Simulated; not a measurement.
# V_N-Sb_Al (0) in a 54-atom cell of AlN (F-43m), part 2 of 2

Aim: the structure, spin and electronic states of V_N-Sb_Al in AlN (F-43m) with charge 0. The model is a cell of 54 host atoms with 1 site emptied and Sb put on another atom's site.

Plane-wave PAW DFT, r2SCAN; relaxation and single points of a defect supercell.

So far: The starting structure; Relaxing the atoms, r2SCAN.

## Step 3: Levels and charges at this geometry

Level of this step: plane-wave PAW DFT, r2SCAN; single point of a neutral defect supercell on the structure relaxed with r2SCAN; PAW set soft_1.

Defect states can disperse in a cell of this size, so the energy is taken again at a 2×2×2 shifted mesh, on the relaxed structure. This run also reports how far each state near the gap is spread, and the spin density at the nuclei.

The sampling is now a 2×2×2 shifted mesh.

File q0_M1.point/input.yaml:

```yaml
crystal:
  checkpoint: "../q0_M1.relax.run"
  host: checkpoint
basis:
  ecutwfc: 500
  xc_grid: 2
hamiltonian:
  xc: r2scan
  pseudopotentials: { kind: paw, paw: { folder: soft_1 } }
kpoints:
  mp_grid: { grid: [2, 2, 2], shift: [0.5, 0.5, 0.5] }
magnetization:
  spin_polarized: true
  initial_magnetization: 1
  spin_locking: { lock_magnetization: hard }
scf:
  occupations: { method: fermi_dirac, width: 0.01 }
  max_iter: 60
output:
  forces: true
  eigenvalues: true
  charged_corrections:
    epsilon: 4.64
    static_epsilon: 8.51
    defect_position: [0.375, 0.375, 0.541667]
  eigenstates: { localisation: true }
  populations: true
  efg: {}
checkpoint:
  read: "../q0_M1.relax.run"
  write: "../q0_M1.point.run"
  compress: false
  write_wavefunctions: false
  write_every: 100000
```

Started as:

```sh
$ dft run input.yaml --threads 4 --pin off --max-ram 7536MiB --backend cpu --events-out ev --progress --plain --runs-dir out
```

Numbers of over 12 decimals in the logs are rounded to 6 here.

The log of the run:

```text
[...]
crystal.checkpoint: the structure is that of <dir>, a `relax` run, at its step 13: its result, under r2scan at a charge of 0 e; 53 atoms read, 0 with a starting moment; crystal.structure_sha256 for this input is
Sb: output.efg is read without spin–orbit coupling, which moves field gradients at and beside such atoms by some per cent and up to a factor of two; PAW files take it under magnetization.noncollinear and magnetization.spin_orbit
[...]
Crystal: 53 atoms, lattice volume = 563.102 Å³
Basis set: ecut = 500 eV, 14331 PW (Γ), exchange–correlation on 144×144×144 points (8 copies of the dense FFT grid, shifted against one another)
Bands: 165, of which v1, the nominal top of the filled ones, is band 112 counted from 1 (111 counted from 0)
Symmetry: 1 space group operations
[...]
k-points: 4 of 8 (time reversal used)
[...]
Stability of the state it starts from, as read at its close in the collinear treatment: not read, because the mixer in use, unlike msr1, does not test its closes by its own steps (another_mixer); its run was given moments
Starting moments: Σ|m| = 1 μB on 53 of 53 sites; this step starts from the density that it was given
[...]
SCF iter  12: F=-30631.192491 eV  HF=-30631.192491 eV  |F-HF|=3.17e-9  |Δ(HF+E_count)|=   9.77e-9  Δρ=3.89e-7 (↑3.88e-7 ↓3.89e-7)  dr2=2.31e-9  dr2_τ=1.89e-11  dr2_m=1.18e-10  M=1.000 μB ∫|m|=1.176 μB  ethr=2.88e-12  ⟨swp⟩=3.6  Hψ=3455  notcnv=0
SCF 1 converged in 12 iterations: F = -30631.192491 eV  dr2 = 2.31e-9
[...]
this state was not tested for a lower state beside it, because the mixer in use, unlike msr1, does not test its closes by its own steps (another_mixer; see scf.mixing.algorithm and scf.lower_state_search)
SCF converged after 12 iterations
Magnetization: 1.0000 μB (112.0000 up, 111.0000 down)
Absolute magnetization: 1.1817 μB (∫|ρ↑−ρ↓|, with the PAW one-centre terms)
[...]
Per-site moments (μB) at R_I (Å): [(-1.1788908083575274e-5, 0.778987), (0.000789603, 0.776984), (0.00372599, 0.770344), [... 50 left out ...]
Free energy (F): -30631.192491 eV
[...]
Internal energy: -30631.192491 eV  (E = F + TS)
E sigma→0 (E₀):  -30631.192491 eV
Fermi energy:    9.824983 (↑ 9.870985, ↓ 9.824675) eV
[...]
--- Forces (eV/Å), atoms counted from 1 ---
  atom   1  Al     0.04306423     0.04434883     0.04421671
  atom   2  N     -0.02429342    -0.02628316    -0.03225957
  [... 8 atoms left out ...]
  atom  11  Al     0.04286189     0.07008351     0.06955612
  atom  12  N     -0.04056070     0.04621867     0.09582459
  [... 11 atoms left out ...]
  atom  24  N      0.04869643    -0.04642004     0.10021003
  [... 2 atoms left out ...]
  atom  27  Al     0.10470371     0.10207025    -0.04754942
  atom  28  Sb    -0.07245986    -0.08048423    -0.34760996
  atom  29  N     -0.15451258    -0.15602890    -0.04113140
  [... 2 atoms left out ...]
  atom  32  Al    -0.07749196    -0.06141431     0.10624124
  [... 1 atom left out ...]
  atom  34  Al     0.10829984    -0.01557941     0.11158198
  [... 9 atoms left out ...]
  atom  44  Al    -0.06041318    -0.07815455     0.10817761
  [... 1 atom left out ...]
  atom  46  Al    -0.01635899     0.10858944     0.11425274
  [... 7 atoms left out ...]
  max |Σ_I F_I| component: 2.66e-2 eV/Å
--- PAW observables at the nuclei: V_zz in 10²¹ V/m², potentials from the cell's mean, atoms counted from 1 ---
  [... 20 lines on atoms farther from the defect left out ...]
  atom  11  Al V_zz =    -0.442696   η = 0.7016   by run symmetry: allowed
            electrostatic potential = -1231.270811 V   contact ρ = 10108.195954 e/Å³   contact ρ_s (e/Å³): all electrons -0.018901, valence -0.018526
  atom  12  N  V_zz =    +4.163316   η = 0.0187   by run symmetry: allowed
[...]
atom  24  N  V_zz =    +4.159014   η = 0.0186   by run symmetry: allowed
[...]
atom  27  Al V_zz =    +3.217570   η = 0.2086   by run symmetry: allowed
[...]
atom  28  Sb V_zz =   -42.703444   η = 0.2838   by run symmetry: allowed
[...]
atom  29  N  V_zz =    +2.295700   η = 0.1141   by run symmetry: allowed
[...]
atom  32  Al V_zz =    +4.089098   η = 0.2770   by run symmetry: allowed
[...]
atom  34  Al V_zz =    -1.138393   η = 0.3134   by run symmetry: allowed
[...]
atom  44  Al V_zz =    +4.089308   η = 0.2786   by run symmetry: allowed
[...]
atom  46  Al V_zz =    -1.142136   η = 0.3114   by run symmetry: allowed
[...]
--- Band table (eV; the first three rows and the last of 8) ---
[...]
[... further k-points left out ...]
--- Löwdin populations: 53 sites ---
  site symbol       q [e]    m [muB]
     0     Al      1.8848    -0.0001
     1      N      6.0505     0.0009
  [... 8 atoms left out ...]
    10     Al      1.8998    -0.0012
    11      N      6.0013     0.0984
  [... 11 atoms left out ...]
    23      N      6.0016     0.0994
  [... 2 atoms left out ...]
    26     Al      2.1655     0.0092
    27     Sb     14.1508     0.2748
    28      N      6.0406     0.0087
  [... 2 atoms left out ...]
    31     Al      2.1149     0.1290
  [... 1 atom left out ...]
    33     Al      1.8973     0.0024
  [... 9 atoms left out ...]
    43     Al      2.1150     0.1277
  [... 1 atom left out ...]
    45     Al      1.8973     0.0024
  [... 7 atoms left out ...]
  spilling = 0.007995 (of n_electrons = 223.000000)
```

The job ended after 87 s (4 threads of Intel Xeon Platinum 8223CL at 3.00GHz (Skylake/Cascade Lake), shared host; peak memory 3 GiB; 5.5 min of CPU time).

The column dr2 measures how far the density is from self-consistency, as an energy; F and HF (Harris–Foulkes) agree once it is small.

Under r2SCAN at a 2×2×2 shifted mesh the largest force component on this structure is 0.35 eV/Å, so it isn't at rest in these settings.

From eigenstates.tsv, first k-point; energies on the run's zero. The participation number counts the atoms that a state is spread over, of 53; bands count from 0.

```csv
spin,band,energy (eV),occupation,participation,largest share on,share
down,105,6.614,1.00,28.5,N29,0.07
down,106,6.694,1.00,20.4,N12,0.10
down,107,6.724,1.00,13.0,N29,0.22
down,108,6.832,1.00,25.7,N29,0.10
down,109,6.891,1.00,21.4,N29,0.08
down,110,9.535,1.00,8.7,Sb28,0.26
down,111,10.573,0.00,8.3,Sb28,0.28
down,112,11.047,0.00,11.1,Sb28,0.20
down,113,11.980,0.00,43.7,Al44,0.04
down,114,12.099,0.00,45.5,Al3,0.04
down,115,12.149,0.00,47.6,Al27,0.04
up,106,6.652,1.00,22.3,N53,0.10
up,107,6.692,1.00,12.4,N29,0.23
up,108,6.821,1.00,26.4,N29,0.08
up,109,6.861,1.00,23.0,N29,0.08
up,110,9.375,1.00,8.7,Sb28,0.25
up,111,9.545,1.00,8.6,Sb28,0.26
up,112,10.815,0.00,10.8,Sb28,0.20
up,113,11.966,0.00,43.5,Al44,0.04
up,114,12.036,0.00,45.2,Al32,0.04
up,115,12.142,0.00,47.5,Al27,0.04
up,116,12.530,0.00,49.7,Sb28,0.03
```

Under r2SCAN at the first k-point of a 2×2×2 shifted mesh, the highest filled state is spin up, spread over 9 of 53 atoms, and the lowest empty one, 1.03 eV above it, is spin down, spread over 8 of 53 atoms.

Löwdin populations of the atoms near the centre, and their excess over far atoms of the same element, which can also hold differences between inequivalent host sites (the log counts sites from 0):

```csv
atom,distance from the centre (Å),electrons,excess
Sb28,0.29,14.151,-
N12,2.45,6.001,-0.048
N24,2.45,6.002,-0.048
Al32,2.48,2.115,0.227
Al44,2.48,2.115,0.227
Al27,2.51,2.166,0.278
N29,2.51,6.041,-0.009
Al34,3.24,1.897,0.009
```

The largest moments in the atoms' spheres: N24 0.07, N12 0.07, Sb28 0.07, N16 0.05, N39 0.05, N33 0.02 μB.

Isotropic hyperfine couplings from the contact spin densities (Fermi contact term with core polarisation, no dipolar part), the largest:

```csv
atom,isotope,distance from the centre (Å),contact spin density (e/Å³),A (MHz)
Sb28,121Sb,0.29,-1.60,-254.6
Al32,27Al,2.48,0.709,122.4
Al44,27Al,2.48,0.701,121.0
Al3,27Al,4.98,0.158,27.3
N24,14N,2.45,0.570,27.3
N12,14N,2.45,0.565,27.1
N16,14N,3.28,0.369,17.7
N39,14N,3.28,0.369,17.7
Al19,27Al,3.88,0.0610,10.5
Al7,27Al,3.88,0.0604,10.4
```

From the caveats of place-levels on the r2SCAN run of this state at a 2×2×2 shifted mesh, each cut to its opening words:

- charge 0 (1 μB): its sublattices stand up to 0.0106 Å off the host's, which by the two runs' forces adds about +0.02 eV to its energy against the host's, and moves the band [...]
- charge 0 (1 μB): its displacements don't fall off away from the defect: farther atoms stand 0.03 Å off the host's places
- charge 0 (1 μB): flagged: stability check not made

## Step 4: What came out

| Quantity | Value |
| --- | --- |
| charge | 0 |
| total moment | 1.00 μB, locked in the input |
| energy gained in the first finished relaxation of this state as set up | 4.00 eV, from the randomly displaced start |
| largest displacement from the ideal sites | 0.67 Å |
| atoms nearest to the centre | Sb 0.29, N 2.45, N 2.45, Al 2.48, Al 2.48, Al 2.51, N 2.51 Å |
| highest filled state at the first k-point | spin up, spread over 9 of 53 atoms |
| lowest empty state at the first k-point | 1.03 eV above it, spin down, spread over 8 of 53 atoms |

What this shows: At charge 0 the cell relaxes by 4.00 eV from its start (a figure that depends in part on that start) in its first finished relaxation; after the last one (r2SCAN) atoms stand up to 0.67 Å from the ideal sites; at the first k-point the highest filled state is spread over 9 of 53 atoms and the lowest empty one lies 1.03 eV above it. place-levels (r2SCAN) holds charge 0 at 1 μB, and puts (+1/0) at 2.75 eV and (0/−1) at 3.17 eV above the valence top, with a gap of 3.92 eV. The energy fell by 3.999 eV from the randomly displaced start; against the sites as typed, Sb28 ends farthest off, by 0.67 Å, once the mean shift is taken out. Limits: r2SCAN makes the gap too small and tends to spread out bound carriers; spin–orbit coupling, which can matter with heavy atoms, is left out; force components of up to 0.35 eV/Å remain in a run at the final settings.

[Logs are printed without paths, hosts, clocks, repeated set-up lines and the standing remarks that a program may print on its own settings, such as how far it seeks lower states.]

[Hosts, paths, dates, database ids (printed as entryN), source tags and the programs' standing remarks are cut or masked in the printed files.]

[A defect's name tells the site on which it was built; relaxed atoms can leave that site.]

[For some hosts the program warned that the k-mesh of the response run may be too coarse for force constants and the static dielectric constant; such warnings are not shown here.]
